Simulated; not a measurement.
# Mo_C (−1) in a 128-atom cell of C (Fd-3m), part 2 of 2

How does the lattice of C (Fd-3m) respond to Mo_C at charge −1, and which states lie at the filling edge? The model is a cell of 128 host atoms with 1 C taken out and 1 Mo put in.

Plane-wave PAW DFT, PBEsol; relaxation and single points of a defect supercell at fixed charge in a uniform background.

So far: The starting structure; Geometry, PBEsol.

## (3) Single point

Level of this step: plane-wave PAW DFT, PBEsol; single point of a charged defect supercell on the structure relaxed with PBEsol; PAW set soft_1.

The relaxed structure is kept and the sampling changed to a 2×2×2 shifted mesh. This run also reports how far each state near the gap is spread, and the spin density at the nuclei.

The sampling is now a 2×2×2 shifted mesh.

qm1_M1.point/input.yaml

```yaml
crystal:
  checkpoint: "../qm1_M1.relax_smeared.run"
  host: checkpoint
total_charge: -1
basis:
  ecutwfc: 420
  xc_grid: 2
hamiltonian:
  xc: pbesol
  pseudopotentials: { kind: paw, paw: { folder: soft_1 }, xc_functional: pbe }
kpoints:
  mp_grid: { grid: [2, 2, 2], shift: [0.5, 0.5, 0.5] }
magnetization:
  spin_polarized: true
  initial_magnetization: 1
  spin_locking: { lock_magnetization: hard }
scf:
  occupations: { method: fermi_dirac, width: 0.01 }
  max_iter: 100
output:
  forces: true
  eigenvalues: true
  charged_corrections:
    epsilon: 5.87
    static_epsilon: 5.87
    defect_position: [0.5, 0.5, 0.5]
  eigenstates: { localisation: true }
  populations: true
  efg: {}
checkpoint:
  read: "../qm1_M1.relax_smeared.run"
  write: "../qm1_M1.point.run"
  compress: false
  write_wavefunctions: false
  write_every: 100000
```

Command:

```bash
$ dft run input.yaml --threads 4 --pin off --max-ram 7536MiB --backend cpu --events-out ev --progress --plain --runs-dir out
```

Numbers of over 12 decimals in the logs are rounded to 6 here.

Output:

```text
[...]
Warning: the atoms were moved onto the symmetric positions of the space group found under crystal.symmetry.tolerance 1.0e-5 (fractional; [...]
Warning: checkpoint.read: the run can stay near the saved state's solution: 59 site(s) moved relative to the saved geometry (max |Δs| = 8.050e-6 fractional); [...]
crystal.checkpoint: the structure is that of <dir>, a `relax` run, at its step 8: its result, under pbesol at a charge of -1 e; 128 atoms read, 0 with a starting moment; crystal.structure_sha256 for this input is
Mo: output.efg is read without spin–orbit coupling, which moves field gradients at and beside such atoms by some per cent and up to a factor of two; PAW files take it under magnetization.noncollinear and magnetization.spin_orbit
[...]
Crystal: 128 atoms, lattice volume = 718.100 Å³
Basis set: ecut = 420 eV, 14163 PW (Γ), exchange–correlation on 144×144×144 points (8 copies of the dense FFT grid, shifted against one another)
Bands: 390, of which v1, the nominal top of the filled ones, is band 262 counted from 1 (261 counted from 0)
Symmetry: 2 space group operations
[...]
k-points: 3 of 8 (time reversal used)
[...]
Starting moments: Σ|m| = 1 μB on 128 of 128 sites; this step starts from the density that it was given
[...]
iter 1 solved again at ethr=1.77e-5 eV; its pass at ethr=3.10e-3 eV (dr2=9.25e-2 eV) is discarded
[...]
SCF iter   8: F=-36195.050539 eV  HF=-36195.050539 eV  |F-HF|=8.16e-9  |Δ(HF+E_count)|=   5.85e-8  Δρ=7.77e-7 (↑7.33e-7 ↓7.77e-7)  dr2=1.67e-8  dr2_m=1.09e-10  M=1.000 μB ∫|m|=1.107 μB  ethr=1.91e-11  ⟨swp⟩=10.7  Hψ=10769  notcnv=0
SCF 1 converged in 8 iterations: F = -36195.050539 eV  dr2 = 1.67e-8
[...]
SCF converged after 8 iterations
[...]
Magnetization: 1.0000 μB (262.0000 up, 261.0000 down)
Absolute magnetization: 1.1074 μB (∫|ρ↑−ρ↓|, with the PAW one-centre terms)
[...]
Per-site moments (μB) at R_I (Å): [(-9.680886521534687e-6, 0.634496), (-4.1953471125346177e-5, 0.634088), (-6.122877319595612e-5, 0.634031), [... 125 left out ...]
Free energy (F): -36195.050539 eV
[...]
Internal energy: -36195.048122 eV  (E = F + TS)
E sigma→0 (E₀):  -36195.049331 eV
Entropy (-TS):   -0.002418 eV (-0.019 meV/atom)
Fermi energy:    17.038488 (↑ 17.416849, ↓ 17.038488) eV
[...]
--- Forces (eV/Å), atoms counted from 1 ---
  atom   1  C      0.03159503     0.03155909     0.03155909
  atom   2  C     -0.02749970    -0.03199865    -0.03199865
  [... 50 atoms left out ...]
  atom  53  C      0.18329117    -0.08863545    -0.08863545
  atom  54  C     -0.24769773    -0.02611234    -0.02611234
  [... 23 atoms left out ...]
  atom  78  C     -0.05441927    -0.14768228     0.09737445
  atom  79  C     -0.14287895     0.30581545    -0.19731677
  [... 4 atoms left out ...]
  atom  84  C     -0.05441927     0.09737445    -0.14768228
  atom  85  Mo     0.24784958     0.07498868     0.07498868
  atom  86  C     -0.08291206    -0.10393807    -0.10393807
  [... 4 atoms left out ...]
  atom  91  C     -0.14287895    -0.19731677     0.30581545
  [... 17 atoms left out ...]
  atom 109  C     -0.00034028     0.14652101    -0.11700936
  [... 7 atoms left out ...]
  atom 117  C      0.04855348     0.17978123     0.17978123
  [... 11 atoms left out ...]
  max |Σ_I F_I| component: 6.66e-5 eV/Å
--- PAW observables at the nuclei: V_zz in 10²¹ V/m², potentials from the cell's mean, atoms counted from 1 ---
  [... 104 lines on atoms farther from the defect left out ...]
  atom  53  C  V_zz =    -0.745270   η = 0.0411   by run symmetry: allowed
            electrostatic potential = -419.861817 V   contact ρ = 860.142851 e/Å³   contact ρ_s (e/Å³): all electrons +0.185657, valence +0.194300
  atom  54  C  V_zz =    -4.506607   η = 0.0239   by run symmetry: allowed
[...]
atom  78  C  V_zz =    -4.532877   η = 0.0087   by run symmetry: allowed
[...]
atom  79  C  V_zz =    -0.752327   η = 0.0560   by run symmetry: allowed
[...]
atom  84  C  V_zz =    -4.532877   η = 0.0087   by run symmetry: allowed
[...]
atom  85  Mo V_zz =    +2.920626   η = 0.0234   by run symmetry: allowed
[...]
atom  86  C  V_zz =    -4.483918   η = 0.0172   by run symmetry: allowed
[...]
atom  91  C  V_zz =    -0.752327   η = 0.0560   by run symmetry: allowed
[...]
atom 109  C  V_zz =    -0.820317   η = 0.1026   by run symmetry: allowed
[...]
atom 117  C  V_zz =    -0.763929   η = 0.0391   by run symmetry: allowed
[...]
--- Charged-cell corrections in eV (Makov–Payne, q = -1.000 e, ε = 5.870) ---
[...]
E_corr1          = +0.395605  (monopole, q²α_M/2εL)
[...]
--- Band table (eV; the first three rows and the last of 6) ---
[...]
[... further k-points left out ...]
--- Löwdin populations: 128 sites ---
  site symbol       q [e]    m [muB]
     0      C      3.9923    -0.0000
     1      C      3.9926    -0.0001
  [... 50 atoms left out ...]
    52      C      3.9953     0.0168
    53      C      4.1309    -0.0144
  [... 23 atoms left out ...]
    77      C      4.1273    -0.0139
    78      C      3.9955     0.0159
  [... 4 atoms left out ...]
    83      C      4.1273    -0.0139
    84     Mo     13.6545     0.8728
    85      C      4.1292    -0.0143
  [... 4 atoms left out ...]
    90      C      3.9955     0.0159
  [... 17 atoms left out ...]
   108      C      3.9998     0.0119
  [... 7 atoms left out ...]
   116      C      3.9956     0.0163
  [... 11 atoms left out ...]
  spilling = 0.003371 (of n_electrons = 523.000000)
```

Elapsed: 2.9 min, on 4 threads of Arm Neoverse V2, shared host; peak memory 5.4 GiB; 11 min of CPU time.

Under PBEsol at a 2×2×2 shifted mesh the largest force component on this structure is 0.31 eV/Å, so it isn't at rest in these settings.

From eigenstates.tsv, first k-point; energies on the run's zero. The participation number counts the atoms that a state is spread over, of 128; bands count from 0.

```
spin  band  energy (eV)  occupation  participation  largest share on  share
down   256       13.381        1.00           16.4              Mo85   0.14
down   257       13.835        1.00           22.9              Mo85   0.15
down   258       13.838        1.00           19.4              Mo85   0.16
down   259       13.921        1.00           11.7               C86   0.22
down   260       16.925        1.00            3.6              Mo85   0.52
down   261       16.988        0.99            3.7              Mo85   0.51
down   262       18.309        0.00          111.8              Mo85   0.02
down   263       18.319        0.00          112.5              Mo85   0.02
down   264       18.379        0.00          107.9              Mo85   0.02
down   265       18.412        0.00          118.0              Mo85   0.02
down   266       18.416        0.00          119.8               C23   0.01
  up   256       13.309        1.00           19.3              Mo85   0.13
  up   257       13.768        1.00           28.4              Mo85   0.14
  up   258       13.771        1.00           25.1              Mo85   0.15
  up   259       13.843        1.00           12.6               C86   0.21
  up   260       16.317        1.00            3.2              Mo85   0.55
  up   261       16.444        1.00            3.3              Mo85   0.55
  up   262       18.293        0.00          111.3              Mo85   0.02
  up   263       18.304        0.00          111.6              Mo85   0.02
  up   264       18.363        0.00           99.5              Mo85   0.03
  up   265       18.399        0.00          115.9               C54   0.01
  up   266       18.405        0.00          114.6               C33   0.01
```

Löwdin populations of the atoms near the centre, and their excess over far atoms of the same element, which can also hold differences between inequivalent host sites (the log counts sites from 0):

```
atom  distance from the centre (Å)  electrons  excess
Mo85                          0.01     13.655       -
 C54                          1.84      4.131   0.138
 C78                          1.85      4.127   0.135
 C84                          1.85      4.127   0.135
 C86                          1.85      4.129   0.137
 C79                          2.56      3.995   0.003
 C53                          2.56      3.995   0.003
 C91                          2.56      3.995   0.003
```

The largest moments in the atoms' spheres: Mo85 0.37, C53 0.01, C117 0.01, C91 0.01, C79 0.01, C115 0.01 μB.

Isotropic hyperfine couplings from the contact spin densities (Fermi contact term with core polarisation, no dipolar part), the largest:

```
atom  isotope  distance from the centre (Å)  contact spin density (e/Å³)  A (MHz)
Mo85     95Mo                          0.01                       -0.833     36.1
C117      13C                          2.56                        0.187     31.2
 C53      13C                          2.56                        0.186     30.9
 C79      13C                          2.56                        0.165     27.5
 C91      13C                          2.56                        0.165     27.5
 C87      13C                          2.58                        0.111     18.4
 C93      13C                          2.58                        0.111     18.4
 C77      13C                          2.57                        0.110     18.3
 C83      13C                          2.58                        0.110     18.3
C109      13C                          2.57                       0.0985     16.4
```

From the caveats of place-levels on the PBEsol run of this state at a 2×2×2 shifted mesh, each cut to its opening words:

- charge −1 (1 μB): its alignment with the host at atomic sites is doubtful: the mean over the far sites moves by +0.0625 eV from their farther parts to their nearer, more than [...]

## (4) Outcome

* charge: −1
* total moment: 1.00 μB, locked in the input
* energy gained in the first finished relaxation of this state as set up: 18.61 eV, from the randomly displaced start
* largest displacement from the ideal sites: 0.31 Å
* neighbours of Mo85: C 1.85, C 1.85, C 1.85, C 1.85, C 2.55, C 2.56, C 2.56, C 2.56, C 2.56, C 2.56, C 2.57, C 2.57, C 2.58, C 2.58 Å
* correction by place-levels, image charge and alignment (PBEsol): 0.00 eV
* move of Mo85 off its site: 0.01 Å
* states at the filling edge: filled in part

In words: At charge −1 the cell relaxes by 18.61 eV from its start (a figure that depends in part on that start) in its first finished relaxation; after the last one (PBEsol) atoms stand up to 0.31 Å from the ideal sites. place-levels (PBEsol) holds charge −1 at 1 μB, and puts (0/−1) at 3.16 eV above the valence top, with a gap of 4.02 eV. The energy fell by 18.609 eV from the randomly displaced start; against the sites as typed, C78 ends farthest off, by 0.31 Å, once the mean shift is taken out. Against a neutral run at the same places, place-levels reads the difference in charge as narrow (1.00 Å where it is widest against the cell, wide from 1.42 Å); the carrier so read can be that of either run. Under PBEsol at a 2×2×2 shifted mesh, some levels at the filling edge are filled in part, under a smearing of 0.01 eV. Fixed occupations did not converge here, and a width of 0.01 eV did. What this leaves open: PBEsol makes the gap too small and tends to spread out bound carriers; force components of up to 0.31 eV/Å remain in a run at the final settings.

[Logs are printed without paths, hosts, clocks, repeated set-up lines and the standing remarks that a program may print on its own settings, such as how far it seeks lower states.]

[Hosts, paths, dates, database ids (printed as entryN), source tags and the programs' standing remarks are cut or masked in the printed files.]

[A defect's name tells the site on which it was built; relaxed atoms can leave that site.]

[For some hosts the program warned that the k-mesh of the response run may be too coarse for force constants and the static dielectric constant; such warnings are not shown here.]
